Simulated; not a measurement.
# Charge state 0 of Br_S in ZnS (F-43m), part 2 of 2

Aim: the structure, spin and electronic states of Br_S in ZnS (F-43m) with charge 0. The model is a cell of 54 host atoms with 1 S taken out and 1 Br put in.

Plane-wave PAW DFT, r2SCAN; relaxation and single points of a defect supercell.

So far: The starting structure; Geometry, r2SCAN.

### 3. Single point

Level of this step: plane-wave PAW DFT, r2SCAN; single point of a neutral defect supercell on the structure relaxed with r2SCAN; PAW set soft_1.

Defect states can disperse in a cell of this size, so the energy is taken again at a 2×2×2 shifted mesh, on the relaxed structure. This run also reports how far each state near the gap is spread, and the spin density at the nuclei.

The sampling is now a 2×2×2 shifted mesh.

q0_M1.point/input.yaml

```yaml
crystal:
  checkpoint: "../q0_M1.relax.run"
  host: checkpoint
basis:
  ecutwfc: 500
  xc_grid: 2
hamiltonian:
  xc: r2scan
  pseudopotentials: { kind: paw, paw: { folder: soft_1 } }
kpoints:
  mp_grid: { grid: [2, 2, 2], shift: [0.5, 0.5, 0.5] }
magnetization:
  spin_polarized: true
  initial_magnetization: 1
  spin_locking: { lock_magnetization: hard }
scf:
  occupations: { method: fermi_dirac, width: 0.01 }
  max_iter: 60
output:
  forces: true
  eigenvalues: true
  charged_corrections:
    epsilon: 6.09
    static_epsilon: 9.21
    defect_position: [0.25, 0.583333, 0.583333]
  eigenstates: { localisation: true }
  populations: true
  efg: {}
checkpoint:
  read: "../q0_M1.relax.run"
  write: "../q0_M1.point.run"
  compress: false
  write_wavefunctions: false
  write_every: 100000
```

Started as:

```
$ dft run input.yaml --threads 4 --pin off --max-ram 15073MiB --backend cpu --events-out ev --progress --plain --runs-dir out
```

Numbers of over 12 decimals in the logs are rounded to 6 here.

Log:

```text
[...]
crystal.checkpoint: the structure is that of <dir>, a `relax` run, at its step 5: its result, under r2scan at a charge of 0 e; 54 atoms read, 0 with a starting moment; crystal.structure_sha256 for this input is
[...]
Crystal: 54 atoms, lattice volume = 1057.178 Å³
Basis set: ecut = 500 eV, 26813 PW (Γ), exchange–correlation on 180×180×180 points (8 copies of the dense FFT grid, shifted against one another)
Bands: 298, of which v1, the nominal top of the filled ones, is band 244 counted from 1 (243 counted from 0)
Symmetry: 1 space group operations
[...]
k-points: 4 of 8 (time reversal used)
[...]
Stability of the state it starts from, as read at its close in the collinear treatment: not read, because the mixer in use, unlike msr1, does not test its closes by its own steps (another_mixer); its run was given moments
Starting moments: Σ|m| = 1 μB on 54 of 54 sites; this step starts from the density that it was given
[...]
SCF iter  12: F=-116187.406711 eV  HF=-116187.406711 eV  |F-HF|=9.91e-9  |Δ(HF+E_count)|=   5.02e-9  Δρ=7.58e-7 (↑7.44e-7 ↓7.58e-7)  dr2=1.59e-8  dr2_τ=9.11e-11  dr2_m=8.17e-11  M=1.000 μB ∫|m|=1.016 μB  ethr=5.60e-12  ⟨swp⟩=3.0  Hψ=6048  notcnv=0
SCF 1 converged in 12 iterations: F = -116187.406711 eV  dr2 = 1.59e-8
[...]
this state was not tested for a lower state beside it, because the mixer in use, unlike msr1, does not test its closes by its own steps (another_mixer; see scf.mixing.algorithm and scf.lower_state_search)
SCF converged after 12 iterations
Magnetization: 1.0000 μB (244.0000 up, 243.0000 down)
Absolute magnetization: 1.0301 μB (∫|ρ↑−ρ↓|, with the PAW one-centre terms)
[...]
Per-site moments (μB) at R_I (Å): [(0.00495953, 0.958469), (0.00833127, 0.956294), (0.00538623, 0.954161), [... 51 left out ...]
Free energy (F): -116187.406711 eV
[...]
Internal energy: -116187.399839 eV  (E = F + TS)
E sigma→0 (E₀):  -116187.403275 eV
Entropy (-TS):   -0.006872 eV (-0.127 meV/atom)
Fermi energy:    9.103951 (↑ 9.456886, ↓ 7.153211) eV
[...]
--- Forces (eV/Å), atoms counted from 1 ---
  atom   1  Zn     0.01304107     0.04775999     0.04706782
  atom   2  S     -0.05263402    -0.02102725    -0.01900392
  [... 7 atoms left out ...]
  atom  10  Br    -0.04566721    -0.04346630    -0.04208369
  [... 1 atom left out ...]
  atom  12  S     -0.04085081    -0.03820293    -0.05414380
  [... 1 atom left out ...]
  atom  14  S     -0.02189050    -0.03398160    -0.04927655
  [... 1 atom left out ...]
  atom  16  S     -0.03695328    -0.05008724    -0.03855674
  atom  17  Zn     0.07602927     0.00391781     0.00593988
  [... 11 atoms left out ...]
  atom  29  Zn     0.00583747     0.07424201     0.00774386
  [... 3 atoms left out ...]
  atom  33  Zn     0.00818294     0.01033318     0.07229899
  [... 1 atom left out ...]
  atom  35  Zn     0.08364793     0.07762720     0.08144585
  [... 12 atoms left out ...]
  atom  48  S     -0.05260359    -0.02321984    -0.03363558
  [... 3 atoms left out ...]
  atom  52  S     -0.05074107    -0.03354737    -0.02293019
  [... 2 atoms left out ...]
  max |Σ_I F_I| component: 5.36e-4 eV/Å
--- PAW observables at the nuclei: V_zz in 10²¹ V/m², potentials from the cell's mean, atoms counted from 1 ---
  [... 18 lines on atoms farther from the defect left out ...]
  atom  10  Br V_zz =    +0.620764   η = 0.1695   by run symmetry: allowed
            electrostatic potential = -4907.244924 V   contact ρ = 301241.185611 e/Å³   contact ρ_s (e/Å³): all electrons +2.309685, valence +2.329771
  [... 2 lines on atoms farther from the defect left out ...]
  atom  12  S  V_zz =    +1.167509   η = 0.0144   by run symmetry: allowed
[...]
atom  14  S  V_zz =    +1.211902   η = 0.2240   by run symmetry: allowed
[...]
atom  16  S  V_zz =    +1.174382   η = 0.0185   by run symmetry: allowed
[...]
atom  17  Zn V_zz =    +8.818515   η = 0.0330   by run symmetry: allowed
[...]
atom  29  Zn V_zz =    +8.846022   η = 0.0338   by run symmetry: allowed
[...]
atom  33  Zn V_zz =    +8.898267   η = 0.0329   by run symmetry: allowed
[...]
atom  35  Zn V_zz =    +8.615958   η = 0.0032   by run symmetry: allowed
[...]
atom  48  S  V_zz =    +1.190039   η = 0.2242   by run symmetry: allowed
[...]
atom  52  S  V_zz =    +1.192325   η = 0.2210   by run symmetry: allowed
[...]
--- Band table (eV; the first three rows and the last of 8) ---
[...]
[... further k-points left out ...]
--- Löwdin populations: 54 sites ---
  site symbol       q [e]    m [muB]
     0     Zn     10.6826     0.0110
     1      S      7.1329     0.0072
  [... 7 atoms left out ...]
     9     Br      7.6058     0.0036
  [... 1 atom left out ...]
    11      S      7.1273     0.0075
  [... 1 atom left out ...]
    13      S      7.1273     0.0074
  [... 1 atom left out ...]
    15      S      7.1274     0.0075
    16     Zn     10.7069     0.0253
  [... 11 atoms left out ...]
    28     Zn     10.7070     0.0253
  [... 3 atoms left out ...]
    32     Zn     10.7071     0.0254
  [... 1 atom left out ...]
    34     Zn     10.7064     0.0256
  [... 12 atoms left out ...]
    47      S      7.1274     0.0074
  [... 3 atoms left out ...]
    51      S      7.1274     0.0074
  [... 2 atoms left out ...]
  spilling = 0.011223 (of n_electrons = 487.000000)
```

It took 8.8 min on 4 threads of Arm Neoverse V1, shared host; peak memory 8.1 GiB; 34 min of CPU time.

The column dr2 measures how far the density is from self-consistency, as an energy; F and HF (Harris–Foulkes) agree once it is small.

Under r2SCAN at a 2×2×2 shifted mesh the largest force component on this structure is 0.08 eV/Å.

From eigenstates.tsv, first k-point; energies on the run's zero. The participation number counts the atoms that a state is spread over, of 54; bands count from 0.

```
spin  band  energy (eV)  occupation  participation  largest share on  share
down   237        4.939        1.00           37.6               S26   0.04
down   238        5.056        1.00           41.2               S36   0.04
down   239        5.127        1.00           41.8               S36   0.04
down   240        5.128        1.00           41.8               S36   0.04
down   241        5.544        1.00           39.5               S30   0.04
down   242        5.544        1.00           39.5               S54   0.04
down   243        8.755        0.00           52.7              Zn35   0.03
down   244        9.474        0.00           46.2              Zn35   0.04
down   245        9.644        0.00           49.5              Zn35   0.04
down   246        9.685        0.00           42.5              Zn33   0.04
down   247        9.829        0.00           44.0              Zn33   0.05
  up   239        5.119        1.00           41.8               S36   0.04
  up   240        5.119        1.00           41.8               S36   0.04
  up   241        5.536        1.00           39.5               S24   0.04
  up   242        5.536        1.00           39.5               S54   0.04
  up   243        8.704        1.00           52.4              Zn35   0.03
  up   244        9.412        0.99           43.9              Zn35   0.04
  up   245        9.587        0.00           49.3              Zn35   0.04
  up   246        9.636        0.00           43.3              Zn33   0.04
  up   247        9.787        0.00           43.2              Zn33   0.06
  up   248        9.789        0.00           43.2              Zn17   0.05
  up   249        9.832        0.00           41.1              Zn35   0.08
```

Valence electrons by atom (Löwdin), nearest atoms first, with the excess over far atoms of the same element, which can also hold differences between inequivalent host sites (the log counts sites from 0):

```
atom  distance from the centre (Å)  electrons  excess
Br10                          0.01      7.606       -
Zn35                          2.61     10.706   0.023
Zn17                          2.61     10.707   0.023
Zn33                          2.62     10.707   0.023
Zn29                          2.62     10.707   0.023
 S52                          3.83      7.127  -0.005
 S48                          3.83      7.127  -0.005
 S16                          3.83      7.127  -0.005
```

The atoms' spheres hold 0.37 of the 1 μB, none over 0.02 μB.

Contact couplings A = (2/3) μ0 ge μB gN μN ρs / (2S h), for each element's most abundant magnetic isotope:

```
atom  isotope  distance from the centre (Å)  contact spin density (e/Å³)  A (MHz)
Br10     79Br                          0.01                         2.31    384.6
Zn35     67Zn                          2.61                         1.57     65.2
Zn33     67Zn                          2.62                         1.42     59.2
Zn29     67Zn                          2.62                         1.42     59.2
Zn17     67Zn                          2.61                         1.42     59.1
 S28      33S                          3.83                        0.848     43.2
 S16      33S                          3.83                        0.845     43.0
 S12      33S                          3.83                        0.845     43.0
 S26      33S                          3.84                        0.747     38.0
 S14      33S                          3.83                        0.746     38.0
```

From the caveats of place-levels on the r2SCAN run of this state at a 2×2×2 shifted mesh, each cut to its opening words:

- charge 0 (1 μB): a band-filling correction moves a carrier to the host's band edge, which changes its energy by -0.734 eV
- charge 0 (1 μB): its moments are held at its close (magnetization.spin_locking), by a field of 0.351 eV a Bohr magneton, and its energy and levels are of the state that this [...]
- charge 0 (1 μB): flagged: stability check not made

### 4. Results

```
charge                                                                 : 0
total moment                                                           : 1.00 μB, locked in the input
energy gained in the first finished relaxation of this state as set up : 1.49 eV, from the randomly displaced start
largest displacement from the ideal sites                              : 0.29 Å
neighbours of Br10                                                     : Zn 2.60, Zn 2.62, Zn 2.62, Zn 2.63, S 3.82, S 3.82, S 3.82, S 3.83, S 3.83, S 3.83, S 3.83, S 3.83, S 3.83, S 3.84 Å
move of Br10 off its site                                              : 0.01 Å
states at the filling edge                                             : filled in part
```

**Reading.** At charge 0 the cell relaxes by 1.49 eV from its start (a figure that depends in part on that start) in its first finished relaxation; after the last one (r2SCAN) atoms stand up to 0.29 Å from the ideal sites. place-levels (r2SCAN) holds charge 0 at 1 μB, and puts (+1/0) at 2.70 eV (with band filling) and (0/−1) at 3.29 eV (with band filling) above the valence top, with a gap of 2.70 eV. The energy fell by 1.488 eV from the randomly displaced start; against the sites as typed, Zn33 ends farthest off, by 0.29 Å, once the mean shift is taken out. Under r2SCAN at a 2×2×2 shifted mesh, some levels at the filling edge are filled in part, under a smearing of 0.01 eV. Under r2SCAN at a 2×2×2 shifted mesh, the place-levels run that reads this state adds a band-filling term of -0.73 eV, which it does where it finds carriers beyond a band edge of the host. Under r2SCAN the spin or a carrier reads as spread out; as far as it is, those hyperfine couplings shrink as the cell grows and aren't those of a centre alone. Keep in mind: r2SCAN makes the gap too small and tends to spread out bound carriers.

[Logs are printed without paths, hosts, clocks, repeated set-up lines and the standing remarks that a program may print on its own settings, such as how far it seeks lower states.]

[Hosts, paths, dates, database ids (printed as entryN), source tags and the programs' standing remarks are cut or masked in the printed files.]

[A defect's name tells the site on which it was built; relaxed atoms can leave that site.]

[For some hosts the program warned that the k-mesh of the response run may be too coarse for force constants and the static dielectric constant; such warnings are not shown here.]
